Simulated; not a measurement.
## CdS: the band gap under zero-point and thermal motion: cost of one run

DFT LDA, scalar-relativistic, plane waves, PAW; PAW set soft_1. The cell holds 54 atoms.

input.yaml reads:

```yaml
crystal:
  lattice:
    - [0.0, 8.6353024611, 8.6353024611]
    - [8.6353024611, 0.0, 8.6353024611]
    - [8.6353024611, 8.6353024611, 0.0]
  atoms:
    - { symbol: Cd, position: [0.0, 0.0, 0.0] }
    - { symbol: Cd, position: [0.3333333333, 0.0, 0.0] }
    - { symbol: Cd, position: [0.6666666667, 0.0, 0.0] }
[... 45 atom lines left out ...]
    - { symbol: S, position: [0.25, 0.5833333333, 0.9166666667] }
    - { symbol: S, position: [0.5833333333, 0.5833333333, 0.9166666667] }
    - { symbol: S, position: [0.9166666667, 0.5833333333, 0.9166666667] }
    - { symbol: S, position: [0.25, 0.9166666667, 0.9166666667] }
    - { symbol: S, position: [0.5833333333, 0.9166666667, 0.9166666667] }
    - { symbol: S, position: [0.9166666667, 0.9166666667, 0.9166666667] }
kpoints:
  mp_grid: { grid: [2, 2, 2] }
hamiltonian:
  xc: lda
  pseudopotentials: { kind: paw, paw: { folder: soft_1 }, xc_functional: pbe }
scf:
  occupations: { method: gaussian, width: 0.01 }
  n_extra_bands: 13
output:
  stress: true
  eigenvalues: true
  eigenstates: { kpoints: [[0.0, 0.0, 0.0], [0.0, 0.0, 0.0]] }
```

The run is started by

```bash
$ dft run input.yaml --threads 4 --pin off --max-ram 10240MiB --backend cpu --events-out ev --progress --plain --runs-dir out
```

The cutoff in use is 420 eV. For reference, a run of the same kind (54 atoms, 8 k-points, 364 bands and 25,125 plane waves; 9 SCF cycles) took 3.9 min and 8.3 GiB on the same hardware.

Q: Estimate wall time and peak memory on 4 threads of Arm Neoverse V1, shared host.

A cutoff of 420 eV is a sphere of radius 10.5 Å⁻¹, so a cell of 1288 Å³ holds about V·G³/6π² = 25,169 plane waves. At two electrons a band, the 702 electrons need 351 bands, and 13 more are carried. Symmetry cuts the 2×2×2 mesh from 8 to 3 points. The run has 3 k-points, 364 bands and 25,125 plane waves. Taking the work of a cycle as k-points × spins × bands × plane waves, that is 0.38 times the reference, or 89 s at the reference's 9 cycles. The run needed 8 SCF cycles, which makes it about 79 s. One copy of the wavefunctions takes 0.41 GiB at 16 bytes a coefficient, against 1.1 GiB in the reference; grids, projectors and work arrays come on top. Measured: about 1.8 min, with a peak of 5.7 GiB. The run took longer than this simple count says.

[Launcher and loader lines and one remark on files are left out of these logs.]

[Logs are printed without paths, hosts, clocks, repeated set-up lines and the standing remarks that a program may print on its own settings, such as how far it seeks lower states.]

[Hosts, paths, dates, database ids (printed as entryN), source tags and the programs' standing remarks are cut or masked in the printed files.]
